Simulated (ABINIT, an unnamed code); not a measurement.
# Mg2Ge (Fm-3m): bands and cutoff in G0W0 with ABINIT

Wanted: a converged G0W0 gap of Mg2Ge (Fm-3m), or an estimate of the limit.

Main program and level: ABINIT 10.8.3; PBE and many-body steps on it, plane waves.

The database entry behind the starting cell differs from later determinations by our own check (0.1 to 0.3 % short, probably kX units), so it need not match the best structure at ambient conditions.

### 1. Starting point

It takes space group Fm-3m (No. 225, cubic). The conventional cell has a = 6.378 Å, b = 6.378 Å, c = 6.378 Å, α = 90.00°, β = 90.00°, γ = 90.00°. Nearest to Mg lie 4 Ge at 2.76 Å. Nearest to Ge lie 8 Mg at 2.76 Å. Farther neighbours are not listed.

The cell and positions come from the Crystallography Open Database and are kept as given unless a step says otherwise.

### 2. Empty states on the mesh, 4×4×4 mesh, 479 bands

This step: ABINIT 10.8.3; DFT, PBE, plane waves, norm-conserving pseudopotentials.

The sums over transitions need many empty states on a uniform mesh; this step solves for them.

run.abi reads:

```
acell 3*1.0 Angstrom
rprim 
  0.000000000000 3.189000000000 3.189000000000
  3.189000000000 0.000000000000 3.189000000000
  3.189000000000 3.189000000000 -0.000000000000
ntypat 2
znucl 12 32
natom 3
typat 1 1 2
xred 
  0.250000000000 0.250000000000 0.250000000000
  0.750000000000 0.750000000000 0.750000000000
  0.000000000000 0.000000000000 0.000000000000
pp_dirpath "pseudos"
pseudos "Mg.upf, Ge.upf"
ecut 56
ngkpt 4 4 4
nshiftk 1
shiftk 0 0 0
kptopt 1
chksymbreak 0
iscf -2
irdden 1
istwfk *1
nband 479
nbdbuf 42
tolwfr 1e-09
nstep 60
prtvol 0
indata_prefix "in"
outdata_prefix "out"
tmpdata_prefix "tmp"
```

The run is started by

```sh
> OMP_NUM_THREADS=1 mpirun -n 8 abinit run.abi > log
```

Numbers of over 12 decimals in the logs are rounded to 6 here.

The program printed:

```text
.Version 10.8.3 of ABINIT. v10.8.2 released Aug 2026.

 Symmetries : space group Fm -3 m (#225); Bravais cF (face-center cubic)
[... echo of the input left out ...]
== DATASET  1 ==================================================================
-   mpi_nproc: 8, omp_nthreads: 1 (-1 if OMP is not activated)

--- !DatasetInfo
iteration_state: {dtset: 1, }
dimensions: {natom: 3, nkpt: 8, mband: 479, nsppol: 1, nspinor: 1, nspden: 1, mpw: 8801, }
cutoff_energies: {ecut:  56.0, pawecutdg:  -1.0, }
[...]
7.41235    7.41236    7.43223    7.43578    7.43578    7.43580    7.43710    7.43710
   7.44293    7.44293    7.44296    7.46412    7.48222    7.48223    7.48233    7.49265
   7.49265    7.49289    7.50052    7.53040    7.53152    7.56676    7.56848
 prteigrs : prtvol=0 or 1, do not print more k-points.

== END DATASET(S) ==============================================================
================================================================================

 -outvars: echo values of variables after computation  --------
            nband         479
             nkpt           8
          spgroup         225
 [... the other variables as echoed above ...]

 Calculation completed.
```

Run time: 6.1 min. Hardware: 8 MPI ranks of Arm Neoverse V1, shared host; peak memory 1.5 GiB.

Numbers from this step:

* gap: 0.1350 eV
* k of the valence top: 0, 0, 0
* k of the conduction bottom: 0.5, 0.5, 0
* least direct gap: 1.045 eV
* k points computed: 8
* lowest point of the top converged band, above the valence top: 187.3607 eV

On this mesh the gap is 0.135 eV.

The density comes from a self-consistent run that is not shown.

### 3. Screening, 4×4×4 mesh, 73 bands, screening to 95.2 eV

The RPA dielectric matrix is built and inverted for each q.

This step: RPA screening on PBE, plane waves, norm-conserving pseudopotentials.

run.abi: that of step 2 with these lines changed.

```diff
@@ -21,10 +21,11 @@
 chksymbreak 0
-iscf -2
-irdden 1
 istwfk *1
-nband 479
-nbdbuf 42
-tolwfr 1e-09
-nstep 60
-prtvol 0
+occopt 1
+irdwfk 1
+optdriver 3
+nband 73
+ecuteps 3.5
+inclvkb 2
+awtr 1
+symchi 1
 indata_prefix "in"
```

The program printed:

```text
.Version 10.8.3 of ABINIT. v10.8.2 released Aug 2026.

 Symmetries : space group Fm -3 m (#225); Bravais cF (face-center cubic)
[... echo of the input left out ...]
== DATASET  1 ==================================================================
-   mpi_nproc: 8, omp_nthreads: 1 (-1 if OMP is not activated)

--- !DatasetInfo
iteration_state: {dtset: 1, }
dimensions: {natom: 3, nkpt: 8, mband: 73, nsppol: 1, nspinor: 1, nspden: 1, mpw: 8801, }
cutoff_energies: {ecut:  56.0, pawecutdg:  -1.0, }
electrons: {nelect:   4.20000000E+01, charge:   0.00000000E+00, occopt:   1.00000000E+00, tsmear:   1.00000000E-02, }

 SCREENING: Calculation of the susceptibility and dielectric matrices

 Based on a program developped by R.W. Godby, V. Olevano, G. Onida, and L. Reining.
 Incorporated in ABINIT by V. Olevano, G.-M. Rignanese, and M. Torrent.
.Using double precision arithmetic ; gwpc =  8

[... cell and pseudopotentials left out ...]
--------------------------------------------------------------------------------

 ==== K-mesh for the wavefunctions ====
 Number of points in the irreducible wedge :     8
[... list of points left out ...]
 Together with 48 symmetry operations and time-reversal symmetry
 yields    64 points in the full Brillouin Zone.

 ==== Q-mesh for the screening function ====
 Number of points in the irreducible wedge :     8
[... list of points left out ...]
 Together with 48 symmetry operations and time-reversal symmetry
 yields    64 points in the full Brillouin Zone.

 setmesh: FFT mesh size selected  =    36x   36x   36
          total number of points  =        46656

 vcoul_init : cutoff-mode = AUXILIARY_FUNCTION
 q-points for optical limit:   1
     1)      0.000010    0.000020    0.000030

- screening: taking advantage of time-reversal symmetry
- Maximum band index for partially occupied states nbvw = 21
- Remaining bands to be divided among processors   nbcw = 52
- Number of bands treated by each node ~6

 Number of electrons calculated from density =   42.0000; Expected =   42.0000
 average of density, n =  0.095953
 r_s =    1.3550
 omega_plasma =   29.8803 [eV]

 calculating chi0 at frequencies [eV] :
  1    0.000000E+00    0.000000E+00
  2    0.000000E+00    2.988031E+01

--------------------------------------------------------------------------------
  q-point number  1        q = ( 0.000000, 0.000000, 0.000000) [r.l.u.]
--------------------------------------------------------------------------------
[... chi0 elements left out ...]
 For q-point:  0.000010 0.000020 0.000030
  dielectric constant =  37.2317
  dielectric constant without local fields =  41.9475

  Average fulfillment of the sum rule on Im[epsilon] for q-point    1 :     26.82  [%]
[... wings left out ...]
  q-point number  2        q = ( 0.250000, 0.000000, 0.000000) [r.l.u.]
--------------------------------------------------------------------------------
[... chi0 elements left out ...]
  Average fulfillment of the sum rule on Im[epsilon] for q-point    2 :     31.64  [%]

 [... 6 further q-points ...]
```

Run time: 29 s. Hardware: 8 MPI ranks; peak memory 2.6 GiB.

This step gave:

```yaml
eps_infinity_with_local_fields_on_this_mesh_along_the_program_s_q_direction: 37.23
the_same_without_local_fields: 41.95
plasma_frequency: 29.88 eV
plane_waves_in_the_screening_matrix: 137
```

Local fields lower ε∞ by 11 %.

### 4. 73 bands, 95.2 eV

The self-energy is evaluated for the states that the input lists, and the levels follow from it, in one-shot runs by the linearised quasiparticle equation.

This step: G0W0 on PBE, plane waves, norm-conserving pseudopotentials.

run.abi: that of step 3 with these lines changed.

```diff
@@ -24,8 +24,17 @@
 irdwfk 1
-optdriver 3
+optdriver 4
 nband 73
+gwcalctyp 0
+ecutsigx 56
+symsigma 1
+nkptgw 2
+kptgw 
+  0.0000000000 0.0000000000 0.0000000000
+  0.5000000000 0.5000000000 0.0000000000
+bdgw 
+  19 25
+  20 23
 ecuteps 3.5
-inclvkb 2
-awtr 1
-symchi 1
+irdscr 1
+ppmodel 1
 indata_prefix "in"
```

The program printed:

```text
.Version 10.8.3 of ABINIT. v10.8.2 released Aug 2026.

 Symmetries : space group Fm -3 m (#225); Bravais cF (face-center cubic)
[... echo of the input left out ...]
== DATASET  1 ==================================================================
-   mpi_nproc: 8, omp_nthreads: 1 (-1 if OMP is not activated)

--- !DatasetInfo
iteration_state: {dtset: 1, }
dimensions: {natom: 3, nkpt: 8, mband: 73, nsppol: 1, nspinor: 1, nspden: 1, mpw: 8801, }
cutoff_energies: {ecut:  56.0, pawecutdg:  -1.0, }
electrons: {nelect:   4.20000000E+01, charge:   0.00000000E+00, occopt:   1.00000000E+00, tsmear:   1.00000000E-02, }

 SIGMA: Calculation of the GW corrections

 Based on a program developped by R.W. Godby, V. Olevano, G. Onida, and L. Reining.
 Incorporated in ABINIT by V. Olevano, G.-M. Rignanese, and M. Torrent.
.Using double precision arithmetic ; gwpc =  8

[... cell and pseudopotentials left out ...]
--------------------------------------------------------------------------------

 ==== K-mesh for the wavefunctions ====
 Number of points in the irreducible wedge :     8
[... list of points left out ...]
 Together with 48 symmetry operations and time-reversal symmetry
 yields    64 points in the full Brillouin Zone.

 ==== Q-mesh for screening function ====
 Number of points in the irreducible wedge :     8
[... list of points left out ...]
 Together with 48 symmetry operations and time-reversal symmetry
 yields    64 points in the full Brillouin Zone.

 vcoul_init : cutoff-mode = AUXILIARY_FUNCTION
 q-points for optical limit:   1
     1)      0.000010    0.000020    0.000030
 setmesh: FFT mesh size selected  =    60x   60x   60
          total number of points  =       216000

 Number of electrons calculated from density =   42.0000; Expected =   42.0000
 average of density, n =  0.095953
 r_s =    1.3550
 omega_plasma =   29.8803 [eV]

 === KS Band Gaps ===
  >>>> For spin  1
   Minimum direct gap =   1.0453 [eV], located at k-point      :   0.0000  0.0000  0.0000
   Fundamental gap    =   0.1347 [eV], Top of valence bands at :   0.0000  0.0000  0.0000
                                       Bottom of conduction at :   0.5000  0.5000  0.0000
 SIGMA fundamental parameters:
 PLASMON POLE MODEL  1
 number of plane-waves for SigmaX                 8801
 number of plane-waves for SigmaC and W            137
 number of plane-waves for wavefunctions          8801
 number of bands                                    73
 number of independent spin polarizations            1
 number of spinorial components                      1
 number of k-points in IBZ                           8
 number of q-points in IBZ                           8
 number of symmetry operations                      48
 number of k-points in BZ                           64
 number of q-points in BZ                           64
 number of frequencies for dSigma/dE                 9
 frequency step for dSigma/dE [eV]                0.25
 number of omega for Sigma on real axis              0
 max omega for Sigma on real axis  [eV]           0.00
 zcut for avoiding poles [eV]                     0.10

 EPSILON^-1 parameters (SCR file):
 dimension of the eps^-1 matrix on file            137
 dimension of the eps^-1 matrix used               137
 number of plane-waves for wavefunctions          8801
 number of bands                                    73
 number of q-points in IBZ                           8
 number of frequencies                               2
 number of real frequencies                          1
 number of imag frequencies                          1

 matrix elements of self-energy operator (all in [eV])

 Perturbative Calculation

--- !SelfEnergy_ee
iteration_state: {dtset: 1, }
kpoint     : [   0.000,    0.000,    0.000, ]
spin       : 1
KS_gap     :    1.045
QP_gap     :    1.571
Delta_QP_KS:    0.526
data: !SigmaeeData |
     Band     E0 <VxcDFT>   SigX SigC(E0)      Z dSigC/dE  Sig(E)    E-E0       E
       19   4.964 -11.379 -12.605   0.996   0.775  -0.290 -11.557  -0.178   4.786
       20   4.964 -11.379 -12.605   0.996   0.775  -0.290 -11.557  -0.178   4.786
       21   4.964 -11.379 -12.605   0.996   0.775  -0.290 -11.557  -0.178   4.786
       22   6.009 -11.247  -7.331  -3.472   0.783  -0.277 -10.899   0.348   6.357
       23   7.774  -9.833  -5.688  -3.808   0.772  -0.295  -9.573   0.260   8.035
       24   7.774  -9.833  -5.688  -3.808   0.772  -0.295  -9.573   0.260   8.035
       25   7.774  -9.833  -5.688  -3.808   0.772  -0.295  -9.573   0.260   8.035

--- !SelfEnergy_ee
iteration_state: {dtset: 1, }
kpoint     : [   0.500,    0.500,    0.000, ]
spin       : 1
KS_gap     :    2.156
QP_gap     :    2.486
Delta_QP_KS:    0.329
data: !SigmaeeData |
     Band     E0 <VxcDFT>   SigX SigC(E0)      Z dSigC/dE  Sig(E)    E-E0       E
       20   2.942 -10.548 -12.606   1.627   0.763  -0.311 -10.877  -0.329   2.613
       21   2.942 -10.548 -12.606   1.627   0.763  -0.311 -10.877  -0.329   2.613
       22   5.099  -8.133  -4.808  -3.325   0.788  -0.269  -8.133   0.000   5.099
       23   5.507  -9.743  -6.202  -3.353   0.782  -0.279  -9.596   0.147   5.654

== END DATASET(S) ==============================================================
================================================================================

 -outvars: echo values of variables after computation  --------
           etotal      0.0000000000E+00
            nband          73
             nkpt           8
          spgroup         225
 [... the other variables as echoed above ...]

 Calculation completed.
```

Run time: 6.6 s. Hardware: 8 MPI ranks; peak memory 2.1 GiB; 52 s of CPU time.

Numbers from this step:

```
G0W0 gap on the points computed              : 0.3130 eV
starting gap on the mesh                     : 0.1350 eV
k of the valence top                         : 0, 0, 0
k of the conduction bottom                   : 0.5, 0.5, 0
Z at the valence top                         : 0.775
Z at the conduction bottom                   : 0.788
least direct G0W0 gap on the computed points : 1.571 eV
```

The gap on the mesh goes from 0.13 eV to 0.31 eV, a correction of +0.18 eV.

### 5. Screening, 4×4×4 mesh, 190 bands, screening to 176.9 eV

This step: RPA screening on PBE, plane waves, norm-conserving pseudopotentials.

run.abi: that of step 4 with these lines changed.

```diff
@@ -24,17 +24,8 @@
 irdwfk 1
-optdriver 4
-nband 73
-gwcalctyp 0
-ecutsigx 56
-symsigma 1
-nkptgw 2
-kptgw 
-  0.0000000000 0.0000000000 0.0000000000
-  0.5000000000 0.5000000000 0.0000000000
-bdgw 
-  19 25
-  20 23
-ecuteps 3.5
-irdscr 1
-ppmodel 1
+optdriver 3
+nband 190
+ecuteps 6.5
+inclvkb 2
+awtr 1
+symchi 1
 indata_prefix "in"
```

The program printed:

```text
.Version 10.8.3 of ABINIT. v10.8.2 released Aug 2026.

 Symmetries : space group Fm -3 m (#225); Bravais cF (face-center cubic)
[... echo of the input left out ...]
== DATASET  1 ==================================================================
-   mpi_nproc: 8, omp_nthreads: 1 (-1 if OMP is not activated)

--- !DatasetInfo
iteration_state: {dtset: 1, }
dimensions: {natom: 3, nkpt: 8, mband: 190, nsppol: 1, nspinor: 1, nspden: 1, mpw: 8801, }
cutoff_energies: {ecut:  56.0, pawecutdg:  -1.0, }
electrons: {nelect:   4.20000000E+01, charge:   0.00000000E+00, occopt:   1.00000000E+00, tsmear:   1.00000000E-02, }

 SCREENING: Calculation of the susceptibility and dielectric matrices

 Based on a program developped by R.W. Godby, V. Olevano, G. Onida, and L. Reining.
 Incorporated in ABINIT by V. Olevano, G.-M. Rignanese, and M. Torrent.
.Using double precision arithmetic ; gwpc =  8

[... cell and pseudopotentials left out ...]
--------------------------------------------------------------------------------

 ==== K-mesh for the wavefunctions ====
 Number of points in the irreducible wedge :     8
[... list of points left out ...]
 Together with 48 symmetry operations and time-reversal symmetry
 yields    64 points in the full Brillouin Zone.

 ==== Q-mesh for the screening function ====
 Number of points in the irreducible wedge :     8
[... list of points left out ...]
 Together with 48 symmetry operations and time-reversal symmetry
 yields    64 points in the full Brillouin Zone.

 setmesh: FFT mesh size selected  =    40x   40x   40
          total number of points  =        64000

 vcoul_init : cutoff-mode = AUXILIARY_FUNCTION
 q-points for optical limit:   1
     1)      0.000010    0.000020    0.000030

- screening: taking advantage of time-reversal symmetry
- Maximum band index for partially occupied states nbvw = 21
- Remaining bands to be divided among processors   nbcw = 169
- Number of bands treated by each node ~21

 Number of electrons calculated from density =   42.0000; Expected =   42.0000
 average of density, n =  0.095953
 r_s =    1.3550
 omega_plasma =   29.8803 [eV]

 calculating chi0 at frequencies [eV] :
  1    0.000000E+00    0.000000E+00
  2    0.000000E+00    2.988031E+01

--------------------------------------------------------------------------------
  q-point number  1        q = ( 0.000000, 0.000000, 0.000000) [r.l.u.]
--------------------------------------------------------------------------------
[... chi0 elements left out ...]
 For q-point:  0.000010 0.000020 0.000030
  dielectric constant =  37.3908
  dielectric constant without local fields =  41.9694

  Average fulfillment of the sum rule on Im[epsilon] for q-point    1 :     49.64  [%]
[... wings left out ...]
  q-point number  2        q = ( 0.250000, 0.000000, 0.000000) [r.l.u.]
--------------------------------------------------------------------------------
[... chi0 elements left out ...]
  Average fulfillment of the sum rule on Im[epsilon] for q-point    2 :     55.42  [%]

 [... 6 further q-points ...]
```

The job ended after 2.5 min (8 MPI ranks; peak memory 4.2 GiB).

This step gave:

```yaml
eps_infinity_with_local_fields_on_this_mesh_along_the_program_s_q_direction: 37.39
the_same_without_local_fields: 41.97
plasma_frequency: 29.88 eV
plane_waves_in_the_screening_matrix: 331
```

[end of part 1 of 2]

[Paths, hosts, dates, memory and timing lines, banners, echoed tables and standing remarks are left out of the program output.]

[Logs are printed without paths, hosts, clocks, repeated set-up lines and the standing remarks that a program may print on its own settings, such as how far it seeks lower states.]

[Runs of the session that timed out or met a known fault of the program may be left out.]

[Hosts, paths, dates, database ids (printed as entryN), source tags and the programs' standing remarks are cut or masked in the printed files.]

[G0W0 gaps are taken among the corrected bands and points alone; a level outside them can change the order at an edge.]

[Where the unnamed code stands beside ABINIT at settings called matched, ABINIT's density can come from a denser mesh and the files from another edition; pairs whose starting gaps differed by over 0.03 eV were left out, so agreement reads better than it is.]
